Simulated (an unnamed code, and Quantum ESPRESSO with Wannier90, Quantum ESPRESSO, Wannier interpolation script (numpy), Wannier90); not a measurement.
**W: Hall conductivities by two programs**

The same cell of W goes through two programs. Which numbers are robust?

Method: PBE, plane waves, spinors with spin–orbit coupling; Wannier interpolation, in the unnamed code, and Quantum ESPRESSO with Wannier90.

Report form: the programs' logs are mostly left out.

### Step 1. Set-up

Symmetry: Im-3m, No. 229, cubic system. Conventional cell: a = 3.165 Å, b = 3.165 Å, c = 3.165 Å, α = 90.00°, β = 90.00°, γ = 90.00°. Nearest to W lie 8 W at 2.74 Å.

The cell is taken from the Crystallography Open Database. 

### Step 2. The state with spin–orbit coupling, the unnamed code

A spin Hall current needs spin–orbit coupling here, so the states are spinors from the start. The run fixes the density and the energy scale for the windows of the Wannier step. A path through the zone is solved too, as a test for the model.

input.yaml

```yaml
crystal:
  lattice:
    - [-1.582345, 1.582345, 1.582345]
    - [1.582345, -1.582345, 1.582345]
    - [1.582345, 1.582345, -1.582345]
  atoms:
    - { symbol: W, position: [0.0, 0.0, 0.0] }
kpoints:
  mp_grid: { grid: [9, 9, 9] }
  band_path:
    path:
      - [0.0, 0.0, 0.0]
      - [0.5, -0.5, 0.5]
      - [0.0, 0.0, 0.5]
      - [0.0, 0.0, 0.0]
      - [0.25, 0.25, 0.25]
      - [0.5, -0.5, 0.5]
    npoints: 15
scf:
  occupations: { method: fermi_dirac, width: 0.05 }
  n_extra_bands: 14
  max_iter: 120
hamiltonian:
  xc: pbe
magnetization:
  noncollinear: true
  spin_orbit: true
output:
  write_bands: true
  eigenvalues: true
checkpoint:
  write: ck
```

Started as:

```bash
$ dft run input.yaml --threads 2 --pin off --max-ram 6144MiB --backend cpu --events-out ev --progress --plain --runs-dir out
```

Run time: 2.9 s. Hardware: 2 threads of Arm Neoverse V2, shared host; peak memory 0.3 GiB; 5.1 s of CPU time.

Numbers from this step:

```yaml
fermi_energy: 22.74 eV
```

The run, held to time reversal, converged; its Fermi energy lies at 22.74 eV on this program's zero.

### Step 3. The Wannier set

Hall sums need up to millions of k-points, far too many to solve directly. Wannier functions carry the Hamiltonian from a coarse mesh to any point. States in the frozen window are kept exactly on the mesh, and the wide outer window gives the s and p orbitals states to project on.

Trial orbitals: W 6s, W 6p and W 5d (18 spinor functions). The windows are counted from the Fermi energy of the run before: outer to 39.4 eV above it, frozen to 3.0 eV.

input.yaml, the sections that differ from step 2:

```yaml
kpoints:
  mp_grid: { grid: [9, 9, 9] }
checkpoint:
  read: ck
output:
  wannier:
    kmesh: [6, 6, 6]
    projections:
      - { species: W, l: s, shell: 6 }
      - { species: W, l: p, shell: 6 }
      - { species: W, l: d, shell: 5 }
    seedname: w
    disentanglement: { window: [12.87, 62.17], frozen_window: [12.87, 25.74] }
# crystal, scf, hamiltonian, magnetization: as in step 2
```

Elapsed: 8.7 s, on 2 threads; peak memory 0.65 GiB.

The run wrote the overlaps, projections and energies for the next step.

### Step 4. Sums over the zone

The spin Berry curvature peaks sharply where spin–orbit coupling splits states near the Fermi energy, so the sum is repeated on finer meshes, and a temperature smooths the occupation step.

A script picks the subspace from the projections, lowers the spread by a short descent, and takes spin and orbital operators from the orthonormalised projections. Pairs of states closer than 0.02 eV are damped in the spin and orbital sums (the key broadening serves the optics alone). Meshes are rounded to multiples of the Wannier mesh, and the results are averaged over the point group, which imposes its zeros and equalities. The tops of the windows are set anew from the energies on the Wannier mesh. The key l_leaves_out drops the listed p shells from the orbital operator. 

berry.in

```
seed = w
model = projections
fermi_energy = 22.73666
temperature = 100
threads = 2
electrons = 6
meshes = 42 42 42  96 96 96  138 138 138
reduce_mesh = true
outer_window = 12.87 60.01
frozen_window = 12.87 25.74
subspace_iterations = 15
spread_steps = 150
start = atomic
l_leaves_out = 2  # p shells of the metals
broadening = 0.1
bands_file = bands.tsv
path = 0 0 0  0.5 -0.5 0.5  0 -0 0.5  0 0 0  0.25 0.25 0.25  0.5 -0.5 0.5
check_window = 1.5
```

Started as:

```bash
$ python berry.py berry.in
```

The job ended after 53 s (2 threads; peak memory 0.42 GiB).

Counting electrons on the dense mesh moves the Fermi energy by -79 meV from the typed one; the mesh and smearing of the self-consistent run and the miss of the model all enter. All sums of the script use the moved value.

The model follows the run's bands within 1.5 eV of the Fermi energy to 12 meV r.m.s. and 46 meV at worst, inside the 50 and 400 meV that were set as limits.

On the meshes from coarse to fine the spin Hall component z:xy at 100 K reads -813, -817 and -815 (hbar/e) S/cm. The last step changes it by under 1 %, so at the Fermi energy the sum has settled for this model.

T = 100 K, mesh [138, 138, 138]. Table of spin Hall conductivity, z:xy = x:yz = y:zx by shift of the Fermi energy, zero at the neutral filling:

| shift of the Fermi energy (eV) | spin Hall conductivity, z:xy = x:yz = y:zx ((hbar/e) S/cm) |
| --- | --- |
| -1.50 | -574 |
| -1.35 | -765 |
| -1.20 | -905 |
| -1.05 | -1004 |
| -0.95 | -1063 |
| -0.80 | -1098 |
| -0.65 | -1048 |
| -0.50 | -997 |
| -0.35 | -944 |
| -0.20 | -888 |
| -0.05 | -834 |
| 0.00 | -815 |
| 0.05 | -798 |
| 0.20 | -744 |
| 0.35 | -657 |
| 0.50 | -570 |
| 0.65 | -500 |
| 0.80 | -444 |
| 0.95 | -402 |
| 1.05 | -376 |
| 1.20 | -347 |
| 1.35 | -321 |
| 1.50 | -292 |

### Step 5. The state with spin–orbit coupling, Quantum ESPRESSO

The second program starts from the same cell.

scf.in

```
&control
  calculation = 'scf', prefix = 'w', outdir = './tmp', pseudo_dir = './pseudo'
/
&system
  ibrav = 0, nat = 1, ntyp = 1
  ecutwfc = 63
  occupations = 'smearing', smearing = 'fd', degauss = 0.003675
  nbnd = 29
  noncolin = .true., lspinorb = .true.
/
&electrons
  conv_thr = 1e-09, mixing_beta = 0.4, mixing_mode = 'plain', electron_maxstep = 100
/
CELL_PARAMETERS angstrom
 -1.58234500 1.58234500 1.58234500
 1.58234500 -1.58234500 1.58234500
 1.58234500 1.58234500 -1.58234500
ATOMIC_SPECIES
 W 1.0 W.upf
ATOMIC_POSITIONS crystal
 W 0.00000000 0.00000000 0.00000000
K_POINTS automatic
 9 9 9 0 0 0
```

Started as:

```bash
$ OMP_NUM_THREADS=1 mpirun -n 2 pw.x -nk 2 -in scf.in > scf.out
```

Read from the output:

- Fermi energy: 22.66 eV

The run, held to time reversal, converged; its Fermi energy lies at 22.66 eV on this program's zero.

### Step 6. States on the Wannier mesh

This interface needs every point of a uniform mesh, without symmetry, and many empty states for the outer window.

nscf.in

```
&control
  calculation = 'nscf', prefix = 'w', outdir = './tmp', pseudo_dir = './pseudo', verbosity = 'low'
/
&system
  ibrav = 0, nat = 1, ntyp = 1
  ecutwfc = 63
  occupations = 'smearing', smearing = 'fd', degauss = 0.003675
  nbnd = 46
  noncolin = .true., lspinorb = .true.
  nosym = .true., noinv = .true.
/
&electrons
  conv_thr = 1e-09, mixing_beta = 0.4, mixing_mode = 'plain', electron_maxstep = 100, diago_full_acc = .true.
/
CELL_PARAMETERS angstrom
 -1.58234500 1.58234500 1.58234500
 1.58234500 -1.58234500 1.58234500
 1.58234500 1.58234500 -1.58234500
ATOMIC_SPECIES
 W 1.0 W.upf
ATOMIC_POSITIONS crystal
 W 0.00000000 0.00000000 0.00000000
K_POINTS crystal
216
 0.0000000000 0.0000000000 0.0000000000 0.00462963
 0.0000000000 0.0000000000 0.1666666667 0.00462963
 0.0000000000 0.0000000000 0.3333333333 0.00462963
 ... (the rest of the uniform mesh)
```

Started as:

```bash
$ OMP_NUM_THREADS=1 mpirun -n 2 pw.x -nk 2 -in nscf.in > nscf.out
```

### Step 7. The interface to Wannier90

Overlaps between neighbouring points give spreads and the position operator; the spin matrices serve the spin current.

pw2wan.in

```
&inputpp
  outdir = './tmp', prefix = 'w', seedname = 'w'
  write_mmn = .true., write_amn = .true., write_spn = .true., spn_formatted = .true.
/
```

Started as:

```bash
$ OMP_NUM_THREADS=1 mpirun -n 2 pw2wannier90.x -in pw2wan.in > pw2wannier90.out
```

### Step 8. Wannier90

The subspace is chosen for smoothness across the zone with the frozen states kept; with no localisation steps the functions are the projections of the trial orbitals on that subspace.

w.win

```
num_wann = 18
num_bands = 38
exclude_bands = 1-8
dis_win_max = 64.8
dis_froz_max = 25.66
dis_num_iter = 40
dis_conv_tol = 1e-7
dis_mix_ratio = 0.8
num_iter = 0
conv_tol = 1e-6
conv_window = 4
num_print_cycles = 50
guiding_centres = true
spinors = true
spn_formatted = true
write_u_matrices = true
begin projections
f=0.000000,0.000000,0.000000:s;p;d
end projections
begin unit_cell_cart
ang
 -1.58234500 1.58234500 1.58234500
 1.58234500 -1.58234500 1.58234500
 1.58234500 1.58234500 -1.58234500
end unit_cell_cart
begin atoms_frac
W 0.00000000 0.00000000 0.00000000
end atoms_frac
mp_grid = 6 6 6
begin kpoints
 0.0000000000 0.0000000000 0.0000000000
 0.0000000000 0.0000000000 0.1666666667
 0.0000000000 0.0000000000 0.3333333333
 ... (the rest of the uniform mesh)
end kpoints
```

Started as:

```bash
$ OMP_NUM_THREADS=1 mpirun -n 2 wannier90.x w > wannier90.out
```

Wannier90's subspace iteration was stopped at its cap, which is common practice; the check of the interpolation is the first test of the model.

Numbers from this step:

| Property | Result |
| --- | --- |
| gauge-invariant spread | 16.69 Å² |
| diagonal spread | 0.002886 Å² |
| off-diagonal spread | 11.84 Å² |
| total spread | 28.54 Å² |

Interpolated by postw90 (geninterp) along a path through the zone, the model misses the run's bands near the Fermi energy by 16 meV r.m.s. (61 meV at most).

### Step 9. Sums over the zone

The same sums are made on Wannier90's model.

A script takes Wannier90's subspace and gauge as they are, with no iterations of its own, and reads the exact spin matrices. Pairs of states closer than 0.02 eV are damped in the spin and orbital sums (the key broadening serves the optics alone). Meshes are rounded to multiples of the Wannier mesh, and the results are averaged over the point group, which imposes its zeros and equalities. The key l_leaves_out drops the listed p shells from the orbital operator. 

berry.in

```
seed = w
model = wannier90
reduce_mesh = true
fermi_energy = 22.66284
temperature = 100
threads = 2
electrons = 6
meshes = 42 42 42  96 96 96  138 138 138
outer_window = 12.73 64.8
frozen_window = 12.73 25.66
l_leaves_out = 2  # p shells of the metals
broadening = 0.1
```

Started as:

```bash
$ python berry.py berry.in
```

The job ended after 48 s (2 threads; peak memory 0.33 GiB; 93 s of CPU time).

Counting electrons on the dense mesh moves the Fermi energy by -75 meV from the typed one; the mesh and smearing of the self-consistent run and the miss of the model all enter. All sums of the script use the moved value.

The model follows the run's bands within 1.5 eV of the Fermi energy to 16 meV r.m.s. and 61 meV at worst, inside the 50 and 400 meV that were set as limits.

On the meshes from coarse to fine the spin Hall component z:xy at 100 K reads -808, -812 and -810 (hbar/e) S/cm. The last step changes it by under 1 %, so at the Fermi energy the sum has settled for this model.

### Step 10. The two chains compared

Potentials: PAW in the unnamed code, norm-conserving in Quantum ESPRESSO. Cutoffs 420 and 857.2 eV, self-consistent meshes 9×9×9 and 9×9×9, smearing 0.05 and 0.05 eV.

| quantity | unnamed code | Quantum ESPRESSO |
| --- | --- | --- |
| spin Hall conductivity ((hbar/e) S/cm) | -815 | -810 |
| miss along the path near the Fermi energy, r.m.s. (eV) | 0.01167 | 0.0158 |

The runs together, line z:xy. The spin Hall conductivity, z:xy by shift of the Fermi energy, zero at the neutral filling; values in (hbar/e) S/cm:

| shift of the Fermi energy (eV) | unnamed code | Quantum ESPRESSO |
| --- | --- | --- |
| -1.50 | -574 | -568 |
| -1.40 | -717 | -729 |
| -1.30 | -820 | -826 |
| -1.20 | -905 | -911 |
| -1.10 | -973 | -979 |
| -1.00 | -1034 | -1040 |
| -0.90 | -1084 | -1091 |
| -0.80 | -1098 | -1103 |
| -0.65 | -1048 | -1051 |
| -0.55 | -1014 | -1016 |
| -0.45 | -982 | -982 |
| -0.35 | -944 | -943 |
| -0.25 | -909 | -908 |
| -0.15 | -872 | -869 |
| -0.05 | -834 | -829 |
| 0.00 | -815 | -810 |
| 0.05 | -798 | -793 |
| 0.15 | -763 | -757 |
| 0.25 | -718 | -711 |
| 0.35 | -657 | -650 |
| 0.45 | -594 | -589 |
| 0.55 | -544 | -540 |
| 0.65 | -500 | -497 |
| 0.80 | -444 | -441 |
| 0.90 | -413 | -412 |
| 1.00 | -390 | -391 |
| 1.10 | -368 | -368 |
| 1.20 | -347 | -349 |
| 1.30 | -328 | -331 |
| 1.40 | -314 | -316 |
| 1.50 | -292 | -295 |

### Step 11. By hand

The volume an atom is 15.85 Å³, and its cube root, d = 2.51 Å, serves as a length scale. One conductance quantum over that length gives (e²/h)/d = 3.874×10⁻⁵ S / 2.51×10⁻⁸ cm = 1543 S/cm. The computed -810 (ħ/e) × S/cm is -0.52 of that. For a sample with a resistivity of 50 μΩ cm (σ = 2×10⁴ S/cm, a value assumed for the example) the spin Hall angle, θ = (2e/ħ) σ_s/σ, would be 2 × -810/20000 = -8.1 %; authors who leave out the factor 2 quote half of that.

### Step 12. What came out

```json
{
  "spin Hall conductivity, the unnamed code": "-815 (hbar/e) S/cm",
  "spin Hall conductivity, Quantum ESPRESSO": "-810 (hbar/e) S/cm"
}
```

**Reading.** The spin Hall conductivities, -815 and -810, differ by 0.61 % of the larger. Along the transition series the intrinsic spin Hall conductivity tends to be negative up to about seven s and d electrons an atom and positive beyond, following the sign of L·S. This crystal has 6, and its sign follows the trend. Over the scan the two curves (z:xy) lie furthest apart at a shift of -1.45 eV (-657 against -669), which is 1.1 % of the larger curve's peak. Both models are summed by one script on like meshes, so this tests the states and the Wannier functions, not the sum. The spin operators differ too: projected for the unnamed code, exact for Quantum ESPRESSO. postw90, at 0 K, on coarse meshes and at the typed Fermi energy (+75 meV from the one used above), gives a spin Hall component z:xy of -709 on 24×24×24; sums at 0 K on such meshes scatter, so these are rough checks. Only the intrinsic part is computed; wherever there are carriers, scattering adds side-jump and skew parts of either sign.

[Logs and program files are shortened in this print: banners, set-up blocks, solver, clock and traceback lines can be left out without a mark of their own.]

[Logs are printed without paths, hosts, clocks, repeated set-up lines and the standing remarks that a program may print on its own settings, such as how far it seeks lower states.]

[Hosts, paths, dates, database ids (printed as entryN), source tags and the programs' standing remarks are cut or masked in the printed files.]

[Where a cell is said to come from a database of computed structures, the database is the Materials Project.]

[Lattice constants of own cells that a recipe calls measured were typed without a cited source.]

[This study's Quantum ESPRESSO runs used version 7.5.]
